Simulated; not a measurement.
## HfS2 (P-3m1): the HSE06 gap against the k mesh of the hybrid

How far can the k mesh of the hybrid be lowered for the gap of HfS2 (P-3m1)?

Calculated with the unnamed code; DFT, HSE06, plane waves, PAW; PAW set soft_1.

### 1. The starting structure

Symmetry: P-3m1, No. 164, trigonal system. Conventional cell: a = 3.635 Å, b = 3.635 Å, c = 5.850 Å, α = 90.00°, β = 90.00°, γ = 120.00°. Nearest to Hf lie 6 S at 2.55 Å. S has 3 Hf at 2.55 Å nearest. Farther neighbours and most contacts between anions are not listed.

Geometry: measured lattice cell, ions relaxed with PBE; the structure entry is the Materials Project's. The runs that relaxed it are not among those shown. Spin-orbit coupling is left out unless a step names it.

### 2. k mesh of the hybrid: 3×3×2

Input file input.yaml:

```yaml
crystal:
  lattice:
    - [3.635, 0.0, 0.0]
    - [-1.8175, 3.148002, 0.0]
    - [0.0, 0.0, 5.85]
  atoms:
    - { symbol: Hf, position: [0.0, 0.0, 0.0] }
    - { symbol: S, position: [0.6666666667, 0.3333333333, 0.753059903] }
    - { symbol: S, position: [0.3333333333, 0.6666666667, 0.246940097] }
kpoints:
  mp_grid: { grid: [3, 3, 2] }
  band_path:
    path:
      - [0.0, 0.0, 0.0]
      - [0.50000002, -3.0e-08, 0.0]
      - [0.33333335, 0.33333329, 0.0]
      - [0.0, 0.0, 0.5]
      - [0.50000002, -3.0e-08, 0.5]
      - [0.33333335, 0.33333329, 0.5]
      - [0.033333335, 0.033333329, 0.0]
      - [0.0, 0.25, 0.25]
    npoints: 1
hamiltonian:
  xc: hse06
  pseudopotentials: { kind: paw, paw: { folder: soft_1 } }
scf:
  occupations: { method: fixed }
  n_extra_bands: 5
output:
  eigenvalues: true
```

The run is started by

```
> dft run input.yaml --threads 3 --pin off --max-ram 92160MiB --backend cuda --events-out ev --progress --plain --runs-dir out --devices 1 --max-vram 13GiB
```

Numbers of over 12 decimals in the logs are rounded to 6 here.

What it wrote:

```text
scf.n_extra_bands = 5 over 19 filled bands (N_el = 38.0): the run solves 24 bands
exact exchange: scf.exx.singularity resolves to wigner_seitz, which cuts the screened interaction at the faces of the exchange supercell's Wigner-Seitz cell, so that each pair interacts once, at the shortest of its separations (the periodic images that this leaves out come, for a point-like exchange hole, to about 0.003 eV on a filled level). The cut falls within the interaction's reach, and what an exchange supercel [...]
GPUs: using 1 of 1 available (devices: 1).
Engine: dft, x86_64-unknown-linux-gnu
Pseudopotentials: kind: paw
Pseudopotential: Hf, paw, valence charge 26, recommended cutoff 420 eV (normal), soft_1/Hf.paw
Pseudopotential: S, paw, valence charge 6, recommended cutoff 420 eV (normal), soft_1/S.paw
Functional definition: HSE06
  parameter a = 0.25
  parameter omega = 0.11/bohr
  exchange = pbe_x - a*pbe_x_sr(omega) + a*exact_x_sr(omega)
  correlation = pbe_c
davidson cushion auto → on  (no smearing: the cushion is to keep the highest requested band from converging to the state above it; pin scf.eigensolver.cushion to override)
device memory: the entry about to start is reckoned to put 1.0 GiB on a device that reports 70.7 GiB free (of which the cap on the GPU budget leaves the run 13.0 GiB)
GPU FFT provider: cuFFT
GPU libraries: cuBLAS 13.8.2, cuFFT 12.4.0, cuSOLVER 12.3.4
Crystal: 3 atoms, lattice volume = 66.941 Å³
Basis set: ecut = 420 eV, 1315 PW (Γ)
Bands: 24, of which v1, the nominal top of the filled ones, is band 19 counted from 1 (18 counted from 0)
Symmetry: 12 space group operations
Space group: P-3m1 (ITA 164), of the structure as read, at distance tolerance 4.1e-5 Å
k-points: 6 of 18
Non-local potential: Hf, projectors of the file, l = 0: 3, l = 1: 2, l = 2: 2, l = 3: 3
Non-local potential: S, projectors of the file, l = 0: 2, l = 1: 2, l = 2: 1
PAW form: soft (Blöchl's): semilocal exchange-correlation on the pseudo side does not see the compensation charge
PAW frozen core: Hf, regenerated for the run's functional, and the local potential with it (the file was generated under x = pbe(κ = 0.804, μ = 0.219515), c = pbe(β = 0.066725))
PAW frozen core: S, regenerated for the run's functional, and the local potential with it (the file was generated under x = pbe(κ = 0.804, μ = 0.219515), c = pbe(β = 0.066725))
PAW one-centre angular grid: Hf, 590 points (default); XC on 64 Gauss nodes
PAW one-centre angular grid: S, 110 points (default); XC on 64 Gauss nodes
Initial density: superposition of atomic densities (chi_scale 0.1, normalization cell, long waves kept (reshape's long-wave potential 0.07 eV rms))
Initial wavefunctions: pseudopotential atomic-orbital guess
GPU buffer pool allocated for 25000 grid points (all kernels)
GPU transforms: local potential and band sums: pruned to the plane-wave sphere, on 25×25×40
Functional: x = pbe(κ = 0.804, μ = 0.219515), c = pbe(β = 0.066725), warm-up for x = pbe(κ = 0.804, μ = 0.219515) + 0.25 (exact − pbe) at short range (hse, ω = 0.207870 Å⁻¹), c = pbe(β = 0.066725); HSE06 as pw.x's `hse` composes it (authors' and Libxc's form: `xc: wpbeh`)
SCF iter   1: F=—  HF=-17532.092901 eV  |F-HF|=—  |Δ(HF+E_count)|=         —  Δρ=5.71e-2  dr2=6.19e0  ethr=1.00e-1  ⟨swp⟩=3.8  Hψ=404  notcnv=0
preconditioner: auto → none  [insulator: Δε(μ)=0.591 eV  Ē_g=12.925 eV  n_scr=22 (ndim 8)  ℏωp=24.9 eV  f_vac=0.023]
SCF iter   2: F=—  HF=-17532.258132 eV  |F-HF|=—  |Δ(HF+E_count)|=   1.65e-1  Δρ=4.97e-2  dr2=6.20e0  ethr=1.63e-2  ⟨swp⟩=4.2  Hψ=410  notcnv=0
iter 3 solved again at ethr=2.98e-4 eV; its pass at ethr=1.63e-2 eV (dr2=1.13e-1 eV) is discarded
SCF iter   3: F=—  HF=-17530.807423 eV  |F-HF|=—  |Δ(HF+E_count)|=    1.45e0  Δρ=1.70e-2  dr2=1.16e-1  ethr=2.98e-4  ⟨swp⟩=3.2  Hψ=728  notcnv=0
SCF iter   4: F=—  HF=-17530.806104 eV  |F-HF|=—  |Δ(HF+E_count)|=   1.32e-3  Δρ=5.06e-3  dr2=2.50e-2  ethr=2.98e-4  ⟨swp⟩=3.0  Hψ=387  notcnv=0
[...]
SCF iter   3: F=—  HF=-17532.468710 eV  |F-HF|=—  |Δ(HF+E_count)|=   3.04e-3  Δρ=8.43e-4  dr2=1.67e-3  ethr=2.56e-6  ⟨swp⟩=4.0  Hψ=528  notcnv=0
SCF iter   4: F=—  HF=-17532.482685 eV  |F-HF|=—  |Δ(HF+E_count)|=   1.40e-2  Δρ=8.70e-4  dr2=8.09e-4  ethr=7.32e-7  ⟨swp⟩=4.0  Hψ=564  notcnv=0
SCF iter   5: F=—  HF=-17532.482211 eV  |F-HF|=—  |Δ(HF+E_count)|=   4.74e-4  Δρ=9.59e-5  dr2=2.17e-5  ethr=7.32e-7  ⟨swp⟩=4.0  Hψ=472  notcnv=0
SCF iter   6: F=-17532.482378 eV  HF=-17532.482388 eV  |F-HF|=9.79e-6  |Δ(HF+E_count)|=   1.77e-4  Δρ=1.28e-4  dr2=1.30e-5  ethr=5.14e-9  ⟨swp⟩=5.2  Hψ=590  notcnv=0
SCF 2 stopped early in 6 iterations: F = -17532.482378 eV  dr2 = 1.30e-5
  greatest PAW one-centre occupation: 1.001 electrons in one spin orbital (limit 2), on the Hf atom at site 0 (counted from 0), in its partial waves of l = 0
hybrid outer 1: dexx = +1.530e-2 eV, tail = 1.05e-3 eV
GPU FFT provider: cuFFT
GPU libraries: cuBLAS 13.8.2, cuFFT 12.4.0, cuSOLVER 12.3.4
GPU buffer pool allocated for 25000 grid points (all kernels)
GPU transforms: local potential and band sums: pruned to the plane-wave sphere, on 25×25×40
Exchange kernel: α = 0.2500, screened, ω = 0.2079 Å⁻¹, Wigner–Seitz truncation, v(0) = 937.5190 eV·Å³, q-mesh 3×3×2, nearest image of the exchange supercell L = 10.90 Å, pair-density grid 15×15×24, without the augmentation charges, whose exchange is taken in its separable form by FFT convolution over the k-point mesh (sized by the pseudopotential files, 24×24×40 at the most), smooth part of the exact exchange by density-matrix convolution in up to 599.5 MiB of GPU memory as planned if the GPU has room (build and FFT work areas not counted)
Frozen-core exchange: fock
SCF iter   1: F=—  HF=-17532.482095 eV  |F-HF|=—  |Δ(HF+E_count)|=         —  Δρ=7.25e-5  dr2=6.27e-6  ethr=1.39e-5  ⟨swp⟩=2.0  Hψ=318  notcnv=0
preconditioner: auto → none  [insulator: Δε(μ)=2.032 eV  Ē_g=15.072 eV  n_scr=22 (ndim 8)  ℏωp=24.9 eV  f_vac=0.065]
SCF iter   2: F=—  HF=-17532.482098 eV  |F-HF|=—  |Δ(HF+E_count)|=   3.38e-6  Δρ=4.19e-5  dr2=2.07e-6  ethr=1.53e-8  ⟨swp⟩=4.0  Hψ=468  notcnv=0
iter 3 solved again at ethr=2.70e-10 eV; its pass at ethr=4.83e-9 eV (dr2=1.03e-7 eV) is discarded
SCF iter   3: F=—  HF=-17532.482098 eV  |F-HF|=—  |Δ(HF+E_count)|=   5.40e-7  Δρ=1.43e-5  dr2=1.40e-7  ethr=2.70e-10  ⟨swp⟩=2.5  Hψ=670  notcnv=0
SCF iter   4: F=-17532.482098 eV  HF=-17532.482098 eV  |F-HF|=8.75e-9  |Δ(HF+E_count)|=   2.68e-8  Δρ=2.62e-6  dr2=5.25e-8  ethr=2.70e-10  ⟨swp⟩=3.5  Hψ=376  notcnv=0
SCF 3 converged in 4 iterations: F = -17532.482098 eV  dr2 = 5.25e-8
hybrid outer 2: dexx = +2.326e-6 eV, tail = 1.70e-7 eV, Δε = 6.29e-3 eV (about 3.08e-4 eV left of the loop's levels)
device memory: the entry about to start is reckoned to put 0.4 GiB on a device that reports 62.3 GiB free (of which the cap on the GPU budget leaves the run 13.0 GiB)
NSCF: frozen V_eff on 8 k-points
hybrid SCF converged: 2 outer / 10 inner (+6 warm-up), last move |dexx| = 2.33e-6 eV, tail = 1.70e-7 eV
Stability not checked: this state was not tested for a lower state beside it, because the functional holds exact exchange (a hybrid, or Hartree-Fock), whose exchange loop this test does not read (fock_operator; see scf.lower_state_search)
Free energy (F): -17532.482098 eV
Frozen-core exchange: fock
Harris-Foulkes:  -17532.482098 eV  (|F-HF|=8.75e-9)
Internal energy: -17532.482098 eV  (E = F + TS)
E sigma→0 (E₀):  -17532.482098 eV
Fermi energy:    8.064061 eV
--- Per-component energies (eV) ---
  E_band       = -323.000592
  E_kinetic    = 612.155361
  E_local      = -9415.035996  (includes V_loc(G=0)·N_el)
  E_nonlocal   = 115.434479
  E_hartree    = 4465.772031
  E_xc         = -353.332137
  E_vxc        = -333.382668  (∫ρ·V_xc dr)
  E_exx        = -137.842253  (= α·E_x^exact, valence–valence)
  E_paw        = -8856.173050  (= ΣΔE_a)
  E_vpaw       = 41.959606  (= ΣTr[D̂ρ^β])
  E_aug_tail   = 0.000077  (compensation charges beyond the density's cutoff)
  E_ewald      = -3964.426145
  E_core_change = 0.965535  (= ΣΔE_core)
  E_smearing   = -0.000000  (= −TS)
  E_closure    = -0.000000  (closes the sum)
  Σ components = -17532.482098   (vs F -17532.482098, Δ=0.00e0)
--- Band table (eV; the first three rows and the last of 6) ---
  k-point 0: bands = [... 15 lower, 4.8618, 7.8583, 7.8583, 8.0641, 10.8695, 10.8695, 11.5554, 14.3570, ... 1 higher]
  k-point 1: bands = [... 15 lower, 4.9111, 6.0044, 7.7042, 7.7042, 10.8177, 10.8177, 11.8308, 14.8627, ... 1 higher]
  k-point 2: bands = [... 15 lower, 4.5599, 5.2322, 6.5637, 6.8300, 10.1999, 12.6145, 12.8929, 14.9643, ... 1 higher]
  k-point 5: bands = [... 15 lower, 3.8891, 5.4887, 5.9865, 5.9865, 11.7171, 12.3206, 12.3206, 15.2720, ... 1 higher]
```

Elapsed: 14 s, on 1 × NVIDIA H100 80GB HBM3 (shared by 6 runs) with 3 threads of AMD EPYC 7R13 (Zen 3), shared host; peak memory 1 GiB; 9.8 s of CPU time.

This step gave:

```
gap                     : 1.780 eV
valence top at          : k = (0.033, 0.033, 0.000)
conduction bottom at    : L
least direct gap        : 2.775 eV
exact-exchange fraction : 0.25
```

The gap is indirect, with the least direct gap 1.00 eV higher.

### 3. k mesh of the hybrid: 6×6×2

Edit input.yaml of step 2 so:

```diff
@@ -10,3 +10,3 @@
 kpoints:
-  mp_grid: { grid: [3, 3, 2] }
+  mp_grid: { grid: [6, 6, 2] }
   band_path:
```

What it wrote:

```text
[...]
GPUs: using 1 of 1 available (devices: 1).
[...]
GPU FFT provider: cuFFT
GPU libraries: cuBLAS 13.8.2, cuFFT 12.4.0, cuSOLVER 12.3.4
Crystal: 3 atoms, lattice volume = 66.941 Å³
Basis set: ecut = 420 eV, 1315 PW (Γ)
Bands: 24, of which v1, the nominal top of the filled ones, is band 19 counted from 1 (18 counted from 0)
[... 1 set-up line as in the run before ...]
[...]
k-points: 14 of 72
[...]
Fermi energy:    8.018328 eV
[...]
--- Band table (eV; the first three rows and the last of 14) ---
  k-point 0: bands = [... 15 lower, 4.8655, 7.8602, 7.8602, 8.0183, 10.8557, 10.8557, 11.5659, 14.3624, ... 1 higher]
  k-point 1: bands = [... 15 lower, 4.9150, 5.9638, 7.7054, 7.7054, 10.8038, 10.8038, 11.8263, 14.8699, ... 1 higher]
  k-point 2: bands = [... 15 lower, 5.0270, 6.1728, 7.2225, 7.8900, 10.7079, 11.6485, 12.0217, 13.9779, ... 1 higher]
  k-point 13: bands = [... 15 lower, 3.8606, 5.4586, 5.9614, 5.9614, 11.7471, 12.3241, 12.3241, 15.2822, ... 1 higher]
[key lines of the parts left out:]
Free energy (F): -17532.646924 eV
```

The job ended after 18 s (1 × NVIDIA H100 80GB HBM3 (shared by 6 runs) with 3 threads; peak memory 1.1 GiB).

This step gave:

- gap: 1.812 eV
- valence top at: k = (0.033, 0.033, 0.000)
- conduction bottom at: L
- least direct gap: 2.805 eV

The gap is 1.812 eV, +0.031 eV from the run before at this level.

### 4. The series

Differences are against the last row; a negative gap means that bands overlap, and a run with a band path holds that path's time. Times are wall times on 1 × NVIDIA H100 80GB HBM3 (shared by 6 runs) with 3 threads of AMD EPYC 7R13 (Zen 3), shared host, good to a factor of about two.

| k mesh of the hybrid | gap (eV) | direct gap (eV) | gap error (eV) | energy error (meV/atom) | irreducible k | time |
| --- | --- | --- | --- | --- | --- | --- |
| 3×3×2 | 1.780 | 2.775 | −0.031 | +54.9 | 6 | 14 s |
| 6×6×2 | 1.812 | 2.805 | +0.000 | +0.0 | 14 | 18 s |

### 5. Outcome

| Property | Result |
| --- | --- |
| 3×3×2 | 1.780 eV |
| 6×6×2 | 1.812 eV |

**Reading.** The gap holds to 0.02 eV from 6×6×2 on, the last run itself, so the series does not show convergence. At 3×3×2 the gap is off by −0.031 eV and the energy by +55 meV/atom. The gap is read over the mesh and added points near the edges, so meshes differ mainly through the density and, for a hybrid, the exchange operator.

[Paths, hosts, dates, memory and timing lines, banners, echoed tables and standing remarks are left out of the program output.]

[Logs are printed without paths, hosts, clocks, repeated set-up lines and the standing remarks that a program may print on its own settings, such as how far it seeks lower states.]

[Runs of the session that timed out or met a known fault of the program may be left out.]

[Cells called generated may have been cut or substituted from an entry of the Crystallography Open Database or the Materials Project.]

[Hosts, paths, dates, database ids (printed as entryN), source tags and the programs' standing remarks are cut or masked in the printed files.]
